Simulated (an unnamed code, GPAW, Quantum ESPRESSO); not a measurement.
# Bands by layer and vacuum level of monolayer ZrSeS

Aim: the bands that angle-resolved photoemission would see on monolayer ZrSeS, and the vacuum level.

Main program and level: unnamed code, Quantum ESPRESSO 7.5 and GPAW 26.7.0; DFT, LDA, plane-wave PAW, default files, scalar-relativistic, in the first sound run; inputs show where later runs differ.

### Step 1. Set-up

It takes space group P3m1 (No. 156, trigonal). Conventional cell: a = 3.750 Å, b = 3.750 Å, c = 6.235 Å, α = 90.00°, β = 90.00°, γ = 120.00°. Zr has 3 S at 2.57 Å and 3 Se at 2.70 Å nearest. Se has 3 Zr at 2.70 Å nearest. S has 3 Zr at 2.57 Å nearest. Farther neighbours and most contacts between anions are not listed.

Structure file:

```cif
data_structure
_symmetry_space_group_name_H-M 'P 1'
_symmetry_Int_Tables_number 1
_cell_length_a 3.7500
_cell_length_b 3.7500
_cell_length_c 6.2348
_cell_angle_alpha 90.000
_cell_angle_beta 90.000
_cell_angle_gamma 120.000
_cell_volume 75.93
loop_
_atom_site_label
_atom_site_type_symbol
_atom_site_fract_x
_atom_site_fract_y
_atom_site_fract_z
_atom_site_occupancy
Zr1 Zr 0.00000 0.00000 0.01251 1
Se2 Se 0.66667 0.33333 0.75338 1
S3 S 0.33333 0.66667 0.23411 1
```

### Step 2. The crystal that the slab is cut from

The crystal itself, as given and without relaxation, is the reference for what the surface changes.

input.yaml

```yaml
crystal:
  lattice:
    - [3.7500238339, 0.0, 0.0]
    - [-1.8750119169, 3.2476159049, 0.0]
    - [0.0, 0.0, 6.2348208942]
  atoms:
    - { symbol: Zr, position: [0.0, 0.0, 0.01250955] }
    - { symbol: Se, position: [0.6666666667, 0.3333333333, 0.75337843] }
    - { symbol: S, position: [0.3333333333, 0.6666666667, 0.23411203] }
kpoints:
  mp_grid: { grid: [12, 12, 6] }
scf:
  occupations: { method: fermi_dirac, width: 0.02 }
  n_extra_bands: 12
hamiltonian:
  xc: lda
  pseudopotentials: { kind: paw }
output:
  forces: true
  stress: true
  efg: { contact_densities: true }
  dos:
    projected: true
    de: 0.05
    e_range: [-30, 12]
    nscf_kmesh: { grid: [12, 12, 6] }
```

Launch:

```bash
dft run input.yaml --threads 4 --pin off --max-ram 12288MiB --backend cpu --events-out ev --progress --plain --runs-dir out
```

Numbers of over 12 decimals in the logs are rounded to 6 here.

Log:

```text
scf.n_extra_bands = 12 over 17 filled bands (N_el = 34.0): the run solves 29 bands
Zr: output.efg is read without spin–orbit coupling, which moves field gradients at and beside such atoms by some per cent and up to a factor of two; PAW files take it under magnetization.noncollinear and magnetization.spin_orbit
Engine: dft, x86_64-unknown-linux-gnu
Pseudopotentials: kind: paw
Pseudopotential: Zr, paw, valence charge 12, recommended cutoff 420 eV (normal), Zr.paw
Pseudopotential: Se, paw, valence charge 16, recommended cutoff 420 eV (normal), Se.paw
Pseudopotential: S, paw, valence charge 6, recommended cutoff 420 eV (normal), S.paw
Functional definition: SPW92
  exchange = slater_x
  correlation = pw_c
Crystal: 3 atoms, lattice volume = 75.932 Å³
Basis set: ecut = 420 eV, 1521 PW (Γ)
Bands: 29, of which v1, the nominal top of the filled ones, is band 17 counted from 1 (16 counted from 0)
Symmetry: 6 space group operations
Space group: P3m1 (ITA 156), of the structure as read, at distance tolerance 4.2e-5 Å
k-points: 100 of 864 (time reversal used)
Non-local potential: Zr, projectors of the file, l = 0: 3, l = 1: 2, l = 2: 2, l = 3: 2
Non-local potential: Se, projectors of the file, l = 0: 2, l = 1: 2, l = 2: 3, l = 3: 1
Non-local potential: S, projectors of the file, l = 0: 2, l = 1: 2, l = 2: 2
PAW form: soft (Blöchl's): semilocal exchange-correlation on the pseudo side does not see the compensation charge
PAW frozen core: Zr, regenerated for the run's functional, and the local potential with it (the file was generated under x = pbe(κ = 0.804, μ = 0.219515), c = pbe(β = 0.066725))
PAW frozen core: Se, regenerated for the run's functional, and the local potential with it (the file was generated under x = pbe(κ = 0.804, μ = 0.219515), c = pbe(β = 0.066725))
PAW frozen core: S, regenerated for the run's functional, and the local potential with it (the file was generated under x = pbe(κ = 0.804, μ = 0.219515), c = pbe(β = 0.066725))
PAW one-centre angular grid: Zr, 590 points (default); XC on 64 Gauss nodes
PAW one-centre angular grid: Se, 590 points (default); XC on 64 Gauss nodes
PAW one-centre angular grid: S, 110 points (default); XC on 64 Gauss nodes
Initial density: superposition of atomic densities (neutral atoms: chi_scale 0, normalization atom), corrected by the library's trained network
Initial wavefunctions: pseudopotential atomic-orbital guess
Functional: x = slater, c = lda
SCF iter   1: F=—  HF=-10334.570840 eV  |F-HF|=—  |Δ(HF+E_count)|=         —  Δρ=5.82e-3  dr2=3.39e-2  ethr=1.77e-3  ⟨swp⟩=6.0  Hψ=13980  notcnv=0  defer=8
preconditioner: auto → Resta (q_TF=auto, 2.386 Å⁻¹)  ε∞=3.2  [insulator: Δε(μ)=0.564 eV  Ē_g=11.448 eV  σ=0.020 eV  W_gap=1.00  n_scr=22 (ndim 8)  ℏωp=17.0 eV  f_vac=0.070  D(μ)=0.00/eV (n_scr^D=0)  ε∞_Penn≈3.2]
SCF iter   2: F=—  HF=-10334.564286 eV  |F-HF|=—  |Δ(HF+E_count)|=   6.55e-3  Δρ=2.71e-3  dr2=2.93e-3  ethr=9.97e-5  ⟨swp⟩=2.0  Hψ=4288  notcnv=0  defer=612
SCF iter   3: F=—  HF=-10334.563890 eV  |F-HF|=—  |Δ(HF+E_count)|=   3.97e-4  Δρ=1.39e-3  dr2=8.85e-4  ethr=8.61e-6  ⟨swp⟩=1.2  Hψ=2344  notcnv=0  defer=612
SCF iter   4: F=—  HF=-10334.563820 eV  |F-HF|=—  |Δ(HF+E_count)|=   7.00e-5  Δρ=2.58e-4  dr2=1.14e-4  ethr=2.60e-6  ⟨swp⟩=2.2  Hψ=3261  notcnv=0  defer=612
SCF iter   5: F=—  HF=-10334.563803 eV  |F-HF|=—  |Δ(HF+E_count)|=   1.71e-5  Δρ=7.93e-5  dr2=6.82e-6  ethr=3.35e-7  ⟨swp⟩=2.8  Hψ=3639  notcnv=0  defer=612
SCF iter   6: F=—  HF=-10334.563805 eV  |F-HF|=—  |Δ(HF+E_count)|=   2.77e-6  Δρ=2.67e-5  dr2=5.22e-7  ethr=2.01e-8  ⟨swp⟩=2.8  Hψ=3848  notcnv=0  defer=612
SCF iter   7: F=-10334.563806 eV  HF=-10334.563806 eV  |F-HF|=2.48e-8  |Δ(HF+E_count)|=   3.70e-7  Δρ=6.27e-6  dr2=4.00e-8  ethr=2.94e-10  ⟨swp⟩=8.3  Hψ=13572  notcnv=0
SCF 1 converged in 7 iterations: F = -10334.563806 eV  dr2 = 4.00e-8
  greatest PAW one-centre occupation: 1.000 electrons in one spin orbital (limit 2), on the Se atom at site 1 (counted from 0), in its partial waves of l = 2
NSCF: frozen V_eff on 100 k-points
SCF converged after 7 iterations
Free energy (F): -10334.563806 eV
Harris-Foulkes:  -10334.563806 eV  (|F-HF|=2.48e-8)
Internal energy: -10334.563806 eV  (E = F + TS)
E sigma→0 (E₀):  -10334.563806 eV
Fermi energy:    7.426415 eV
--- Per-component energies (eV) ---
  E_band       = -564.025479
  E_kinetic    = 558.200240
  E_local      = -4029.894096  (includes V_loc(G=0)·N_el)
  E_nonlocal   = -477.850211
  E_hartree    = 1818.326290
  E_xc         = -360.443082
  E_vxc        = -376.942614  (∫ρ·V_xc dr)
  E_paw        = -5243.978339  (= ΣΔE_a)
  E_vpaw       = 125.803878  (= ΣTr[D̂ρ^β])
  E_aug_tail   = -0.000572  (compensation charges beyond the density's cutoff)
  E_ewald      = -2601.664997
  E_core_change = 2.740961  (= ΣΔE_core)
  E_smearing   = -0.000000  (= −TS)
  E_closure    = 0.000000  (closes the sum)
  Σ components = -10334.563806   (vs F -10334.563806, Δ=0.00e0)
--- Forces (eV/Å), atoms counted from 1 ---
  atom   1  Zr     0.00000000    -0.00000000     0.08369733
  atom   2  Se    -0.00000000     0.00000000     0.24664141
  atom   3  S      0.00000000    -0.00000000    -0.33037327
  max |Σ_I F_I| component: 3.45e-5 eV/Å
--- Stress (GPa, compression-positive) ---
       -4.960415      -0.000000      -0.000000
        0.000000      -4.960415       0.000000
        0.000000       0.000000      -3.310198
  P = ⅓ Tr σ = -4.4103 GPa (-44.103 kbar)
--- PAW observables at the nuclei: V_zz in 10²¹ V/m², potentials from the cell's mean, atoms counted from 1 ---
  atom   1  Zr V_zz =    -1.424568   η = 0.0000   by run symmetry: allowed
            electrostatic potential = -5920.396462 V   contact ρ = 488376.320548 e/Å³
  atom   2  Se V_zz =    -2.348587   η = 0.0000   by run symmetry: allowed
            electrostatic potential = -4710.042814 V   contact ρ = 261626.680235 e/Å³
  atom   3  S  V_zz =    +0.384800   η = 0.0000   by run symmetry: allowed
            electrostatic potential = -1634.088090 V   contact ρ = 19604.741370 e/Å³
--- Band table (eV; the first three rows and the last of 100) ---
  k-point 0: bands = [... 13 lower, 4.2459, 6.9189, 7.1349, 7.1349, 8.3134, 8.3134, 9.0029, 11.7298, ... 8 higher]
  k-point 1: bands = [... 13 lower, 4.2521, 6.5007, 7.1087, 7.1087, 8.3080, 8.3080, 9.1387, 11.7993, ... 8 higher]
  k-point 2: bands = [... 13 lower, 4.2648, 5.7179, 7.0572, 7.0572, 8.2971, 8.2971, 9.2833, 11.9436, ... 8 higher]
  k-point 99: bands = [... 13 lower, 3.8115, 5.0003, 5.1833, 5.2264, 8.9944, 9.4447, 9.6289, 11.9527, ... 8 higher]
```

It took 8 s on 4 threads of Intel Xeon Platinum 8488C (Sapphire Rapids), shared host; peak memory 0.61 GiB.

Numbers from this step:

```yaml
free_energy: -10334.5638 eV
fermi_energy: 7.426 eV
symmetry_operations: 6
pressure: -4.410 GPa
gap_on_the_k_mesh: 0.5871 eV
zero_of_energy: valence-band maximum
share_of_occupied_states_in_no_projected_shell: 0.0058 of the occupied states in the window
```

Simulated valence spectra by photon energy, shown to 13 eV, since a deeper line would dwarf them at some energies; the 100 % can be that line's tail at the edge; this run's widths, added to any smearing of the DOS itself: Gaussian 0.45 eV, Lorentzian 0.2 eV plus 0.05 an eV of depth. The intensity by binding energy, zero at the valence-band maximum; values in % of the maximum within 13 eV:

```csv
binding energy (eV),21.2 eV,60 eV,1486.7 eV,5950 eV,8047.8 eV
-1.0,1.60,1.66,1.82,0.955,0.814
-0.5,2.69,2.67,2.93,1.49,1.25
0.0,8.43,8.06,9.01,4.43,3.67
0.5,29.0,26.7,30.4,14.7,12.1
1.0,58.6,51.2,60.8,29.6,24.4
1.5,65.5,55.3,66.4,32.2,26.6
2.0,65.6,57.0,59.8,27.2,22.4
2.5,94.6,92.1,74.3,29.2,23.6
3.0,85.7,87.0,66.8,26.0,21.1
3.5,69.9,72.8,59.4,25.4,21.1
4.0,50.5,54.9,42.1,18.1,15.2
4.5,22.8,24.5,19.4,8.63,7.34
5.0,6.65,7.37,6.24,3.02,2.61
5.5,3.03,3.63,3.35,1.83,1.62
6.0,1.86,2.49,2.50,1.52,1.38
6.5,1.29,1.99,2.16,1.45,1.34
7.0,0.954,1.77,2.06,1.51,1.41
7.5,0.739,1.71,2.11,1.66,1.58
8.0,0.592,1.79,2.31,1.93,1.85
8.5,0.485,2.01,2.69,2.35,2.28
9.0,0.406,2.44,3.34,3.04,2.98
9.5,0.345,3.24,4.50,4.23,4.17
10.0,0.297,4.84,6.75,6.51,6.45
10.5,0.258,8.56,11.9,11.7,11.7
11.0,-,20.0,27.8,27.7,27.6
11.5,-,54.4,75.3,75.2,75.2
12.0,-,67.9,94.4,94.6,94.6
12.5,-,35.5,50.2,51.1,51.3
```

Maxima picked by a test of local sharpness, so broad peaks and shoulders can be missing; peaks within 0.45 eV of a curve's cut are left out. Valence peaks, by row:

```csv
photon energy (eV),binding energy (eV),height (% of the maximum within 13 eV),main shell,its share (%)
21.2,2.659,100,Zr 4d,58.71
21.2,1.309,68.18,Se 4p,52.94
60,27.21,108.8,Zr 4p,98.86
60,11.86,72.11,S 3s,62.62
60,2.709,100,S 3p,69.09
60,1.309,57.76,S 3p,58.13
1487,27.21,240.1,Zr 4p,99.5
1487,11.86,100,Se 4s,48.83
1487,2.659,75.82,Se 4p,37.43
1487,1.309,70.05,Se 4p,69.57
5950,27.21,175.4,Zr 4p,99.52
5950,11.86,100,Se 4s,64.12
5950,3.309,26.69,Se 4p,58.21
5950,2.409,29.36,Se 4p,62.21
5950,1.309,34.17,Se 4p,81.01
8048,27.21,152.7,Zr 4p,99.49
8048,11.86,100,Se 4s,67.17
8048,3.309,22.04,Se 4p,58.3
8048,2.359,23.89,Se 4p,64.55
8048,1.309,28.18,Se 4p,81.26
```

The spectra weight each projected shell by its atomic cross section (Dirac–Hartree–Slater) and angular factor, for unpolarised light with the analyser at 60° from the beam. Broadening, on top of any smearing of the DOS itself: a Gaussian of 0.45 eV and a Lorentzian of 0.2 eV plus 0.05 times the binding energy (full widths), Fermi edge at 20 K. Curves are cut 10 eV under the photon energy, above any shell that the free atom's threshold puts out of reach, or at the lower edge of the window: 10.7 eV at 21.2 eV, 28.9 eV at 60 eV, 28.9 eV at 1486.7 eV, 28.9 eV at 5950 eV and 28.9 eV at 8047.8 eV. Dipole terms alone, which is rough above 3 keV; no background, satellites or final-state effects.

Share of each shell in the spectrum's area (%), by photon energy:

```csv
shell,21.2 eV,60 eV,1486.7 eV,5950 eV,8047.8 eV
Zr 4p,0.0,38.4,56.7,59.1,57.5
Zr 4d,47.3,8.1,6.8,1.8,1.3
Se 4s,0.0,5.9,9.0,16.8,19.7
Se 4p,34.1,6.4,13.8,11.2,10.4
S 3s,0.0,12.2,7.9,8.4,8.6
S 3p,18.4,28.3,5.1,1.5,1.1
```

At this lattice the functional leaves a pressure of -4.4 GPa, which narrows the bands against the functional's own equilibrium.

(Continued in part 2 of 9.)

[Logs are printed without paths, hosts, clocks, repeated set-up lines and the standing remarks that a program may print on its own settings, such as how far it seeks lower states.]

[Hosts, paths, dates, database ids (printed as entryN), source tags and the programs' standing remarks are cut or masked in the printed files.]

[Maps of the electrostatic potential energy from the unnamed code leave out the sawtooth potential of an applied field or a dipole correction, so their vacuum need not be flat; work functions include it.]
